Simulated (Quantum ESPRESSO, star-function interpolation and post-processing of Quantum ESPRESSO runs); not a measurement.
# Fermi level of n-type wurtzite ZnO at 600 K from the band-edge masses

In n-type ZnO the position of the Fermi level governs the thermopower, the barrier at a contact and the energy cost of charged defects. How far from the conduction band edge does it lie at a given electron density and temperature, if only the curvature masses at the edge are known? The first attempt below contains an error in one numerical step, which is found and corrected further on.

## From ellipsoid to density of states

Energies are measured from the conduction band edge. The first approximation is a parabolic valley:

$$E=\frac{\hbar^2}{2}\left(\frac{k_1^2}{m_1}+\frac{k_2^2}{m_2}+\frac{k_3^2}{m_3}\right).$$

Setting $k_i=\sqrt{m_i/m_0}\,q_i$ turns the ellipsoid into a sphere, $E=\hbar^2q^2/2m_0$, and multiplies the volume element by $(m_d/m_0)^{3/2}$, with $m_d=(m_1m_2m_3)^{1/3}$. Each unit volume of crystal has $2/(2\pi)^3$ states per unit volume of $k$ space, both spins counted. For $g$ equal valleys the number of states below $E$, and its derivative, are

$$G(E)=\frac{g}{3\pi^2}\left(\frac{2m_dE}{\hbar^2}\right)^{3/2},\qquad D(E)=\frac{g}{2\pi^2}\left(\frac{2m_d}{\hbar^2}\right)^{3/2}\sqrt E .$$

The electron density is the integral of $D(E)$ times the Fermi function. With $x=E/k_BT$ and $\eta=E_F/k_BT$,

$$n=N_cF_{1/2}(\eta),\qquad F_{1/2}(\eta)=\frac{2}{\sqrt\pi}\int_0^\infty\frac{\sqrt x\,dx}{1+e^{x-\eta}},$$

$$N_c=2g\left(\frac{m_dk_BT}{2\pi\hbar^2}\right)^{3/2}=2g\left(\frac{2\pi m_dk_BT}{h^2}\right)^{3/2}.$$

## Solving for the Fermi level

For $\eta<0$ the Fermi function is a geometric series in $z=e^\eta$. Since $\int_0^\infty\sqrt x\,e^{-jx}dx=\sqrt\pi/(2j^{3/2})$, the reduced density $u=n/N_c$ is

$$u=z-\frac{z^2}{\sqrt8}+\frac{\sqrt3}{9}z^3-\dots$$

The first term alone is Boltzmann statistics, $\eta_B=\ln u$. Inverting the series order by order gives

$$z=u+\frac{u^2}{\sqrt8}+\left(\frac14-\frac{\sqrt3}{9}\right)u^3+\dots$$

and, on taking the logarithm, the Joyce-Dixon series

$$\eta=\ln u+\frac{u}{\sqrt8}-\left(\frac{\sqrt3}{9}-\frac{3}{16}\right)u^2+\dots$$

## First attempt

The masses come from a density-functional calculation with the PBEsol functional. The starting structure of one or more of the runs came from the Crystallography Open Database. The conduction band has a single valley, at Γ, and no other valley of this band was found near the edge.

| quantity | symbol | value | unit | origin |
| --- | --- | --- | --- | --- |
| temperature | $T$ | 600 | K | chosen condition |
| electron density | $n$ | 1.00×10¹⁸ | cm⁻³ | chosen condition |
| longitudinal mass of the conduction valley at the Γ point | $m_l$ | 0.137 | m₀ | computed [1] |
| transverse mass (twofold) of the conduction valley at the Γ point | $m_t$ | 0.134 | m₀ | computed [1] |
| number of equivalent valleys in the zone | $g$ | 1 | – | computed [1] |
| non-parabolicity α of E(1 + αE) = ħ²k²/2m, from the computed band at two small steps from the extremum, mean over the light directions | $\alpha$ | 1.1 | 1/eV | computed [1] |
| fundamental gap, direct, from the Γ point to the Γ point (context) | $E_g$ | 0.722 | eV | computed [1] |
| measured gap of the crystal, as context (literature experimental gap) | $E_g^{exp}$ | 3.37 | eV | measured [2] |

[1] Computed: Quantum ESPRESSO 7.5, DFT PBEsol, scalar-relativistic, plane waves, GBRV ultrasoft pseudopotentials.

[2] Measured: "Electronic structure of alkaline earth and post-transition metal oxides" (2009, arXiv:0908.1581); Literature value based on experiment; another listed experimental value is 3.3 eV.

Constants: $k_B$ = 8.6173×10⁻⁵ eV/K; $h$ = 6.6261×10⁻³⁴ J s; $k_B$ = 1.3806×10⁻²³ J/K; $m_0$ = 9.1094×10⁻³¹ kg; $\hbar$ = 1.0546×10⁻³⁴ J s.

The thermal energy and the density-of-states mass are

$$k_BT=8.6173\times10^{-5}\ \text{eV/K}\times600\ \text{K}=0.05170\ \text{eV},$$

$$m_d=(0.137\times0.134^2)^{1/3}\,m_0=0.135\,m_0 .$$

It is convenient to evaluate the effective density of states first for a free-electron mass. With $2\pi m_0k_BT=4.741\times10^{-50}$ kg J, and $10^{-6}$ to pass from m⁻³ to cm⁻³,

$$N_0=2\left(\frac{4.741\times10^{-50}}{(1.0546\times10^{-34})^2}\right)^{3/2}\times10^{-6}=1.760\times10^{22}\ \text{cm}^{-3}.$$

## A check by wavelength

The formula can be read as $N_0=2/\lambda^3$, with the thermal wavelength $\lambda=h/\sqrt{2\pi m_0k_BT}$. A free electron of 1 eV has a de Broglie wavelength of roughly 1.2 nm. The wavelength goes as $1/\sqrt E$, so at an energy $k_BT$ it is roughly 5 nm, and $\lambda$ is shorter than this by $\sqrt\pi$, or about 3 nm. That puts $N_0$ between $10^{19}$ and $10^{20}$ cm⁻³. The value just found would need a wavelength of only half a nanometre.

The fault lies in the constant. The derivation carried $\hbar$ throughout, and its value was put into the form that has $2\pi$ in the numerator and therefore needs $h$. The two forms of $N_c$ are equal, but mixing them multiplies the result by $(2\pi)^3$, about 250.

## Corrected values

$$N_0=2\left(\frac{4.741\times10^{-50}}{(6.6261\times10^{-34})^2}\right)^{3/2}\times10^{-6}=7.097\times10^{19}\ \text{cm}^{-3}$$

$$N_c=1\times0.135^{3/2}\times7.097\times10^{19}=3.52\times10^{18}\ \text{cm}^{-3}$$

$$u=\frac{1.000\times10^{18}}{3.52\times10^{18}}=0.2841,\qquad \eta_B=\ln0.2841=-1.258$$

The next term of the series is $0.2841/\sqrt8=0.1004$, and the quadratic term is only $3.995\times10^{-4}$. Hence $\eta=-1.158$, and the Fermi level lies below the edge by

$$\delta=-\eta k_BT=1.158\times51.70\ \text{meV}=59.87\ \text{meV}.$$

Boltzmann statistics alone would place it about 5 meV deeper.

## Bending of the band

Away from the edge the band rises more slowly than a parabola. Kane's form, $E(1+\alpha E)=\hbar^2k^2/2m$, replaces $E$ by $E(1+\alpha E)$ in $G(E)$. Differentiation then multiplies the parabolic $D(E)$ by

$$\sqrt{1+\alpha E}\,(1+2\alpha E)=1+\tfrac52\alpha E+\tfrac78(\alpha E)^2+\dots$$

With the Boltzmann weight $\sqrt E\,e^{-E/k_BT}$ the mean energy is $\tfrac32k_BT$. To first order in $\alpha$,

$$N'=N_c\left(1+\tfrac{15}{4}\alpha k_BT\right)=3.52\times10^{18}\,(1+3.75\times1.1\times0.05170)=4.27\times10^{18}\ \text{cm}^{-3}.$$

Now $n/N'=0.2342$, and the same series gives

$$\eta'=\ln0.2342+\frac{0.2342}{\sqrt8}-2.715\times10^{-4}=-1.369,$$

$$\delta'=1.369\times51.70\ \text{meV}=70.78\ \text{meV}.$$

## Against the full band structure

The reference is also computed. It finds the chemical potential at the same density from the full PBEsol bands, interpolated from an 18 × 18 × 8 mesh to a much finer one, and is good to about a meV.

| quantity | model | reference value | unit | model less reference |
| --- | --- | --- | --- | --- |
| Fermi level from the edge, parabolic valleys | 59.87 | 74 (a) | meV | −14.1 |
| Fermi level from the edge, first-order non-parabolic | 70.78 | 74 (a) | meV | −3.2 |

(a) Full calculation: star-function interpolation and post-processing of Quantum ESPRESSO runs, DFT PBEsol, scalar-relativistic, plane waves, GBRV ultrasoft pseudopotentials.

The parabolic valley puts the Fermi level 14.1 meV too close to the edge. A factor $f$ in the density of states moves the level by only about $k_BT\ln f$, so this modest miss means that the full bands offer roughly 30% more thermally available states than the parabola does. The Kane correction recovers about 11 meV of the miss. Since its α was taken from the band itself and not fitted to the reference, band bending is the main cause.

Of the remaining 3.2 meV, the derivation accounts for about 1 meV. The dropped term in $(\alpha E)^2$ has the thermal mean $\tfrac78\cdot\tfrac{15}{4}(\alpha k_BT)^2$, which adds about 1% to the states. Fermi statistics raises the mean energy slightly above $\tfrac32k_BT$, which adds about as much again. What is left is close to the accuracy of the reference. Interpolation may contribute, though this is conjecture: for a cell a few tenths of a nanometre wide, the first mesh point beside Γ already lies several $k_BT$ up the band.

## What the miss says about ZnO

The bending has a simple origin. Let a conduction state at energy 0 and a valence state at $-E_g$ be coupled by a term $Pk$. Their energies obey $E(E+E_g)=P^2k^2$, or

$$E\left(1+\frac{E}{E_g}\right)=\frac{P^2k^2}{E_g},$$

so that $\alpha=1/E_g$ and $m=\hbar^2E_g/2P^2$. A small gap makes the electron light and its band strongly bent. The computed gap of 0.722 eV gives $\alpha$ of about 1.4 eV⁻¹, near the 1.1 eV⁻¹ found from the band itself.

The measured gap is 3.37 eV, for which the two-state model gives only about 0.3 eV⁻¹. The shift from band bending would then shrink to roughly 3 meV. Most of the parabolic miss therefore belongs to ZnO as PBEsol describes it, and a parabola should serve the real crystal better, provided it has the right mass.

That mass is the larger doubt. It should grow with the gap, though less than in proportion, because other bands and the free-electron term also contribute. A computed mass too small by roughly a factor of two is plausible here, and correcting it would lower the Fermi level by $\tfrac32k_BT\ln2$, or about 50 meV. The comparison cannot reveal this, since both sides use the same functional. Both also keep the bands rigid, without the shift and smearing of the edge that dopants cause.

For the computed bands, then, the curvature masses alone place the Fermi level about 60 meV below the edge, and the full bands place it at 74 meV. In real ZnO at this density and temperature it probably lies somewhat more than 0.1 eV below.

Measured cost of this study's runs, whether or not they are used above (Quantum ESPRESSO's pw.x, PBEsol, ZnO, 4 atoms, cutoff 45 Ry), all on 4 MPI ranks of Arm Neoverse V1, shared host:

| run | k-mesh | dense mesh | runs | wall time |
| --- | --- | --- | --- | --- |
| cell relaxation | 9×9×4 | – | 2 | 32 to 88 s each |
| states at fixed density | 18×18×8 | 18×18×8 | 1 | 2.1 min |
| bands at fixed density | – | – | 1 | 15 s |

Each time is that of one step. Some steps read the files of earlier runs, which need not all be listed here.
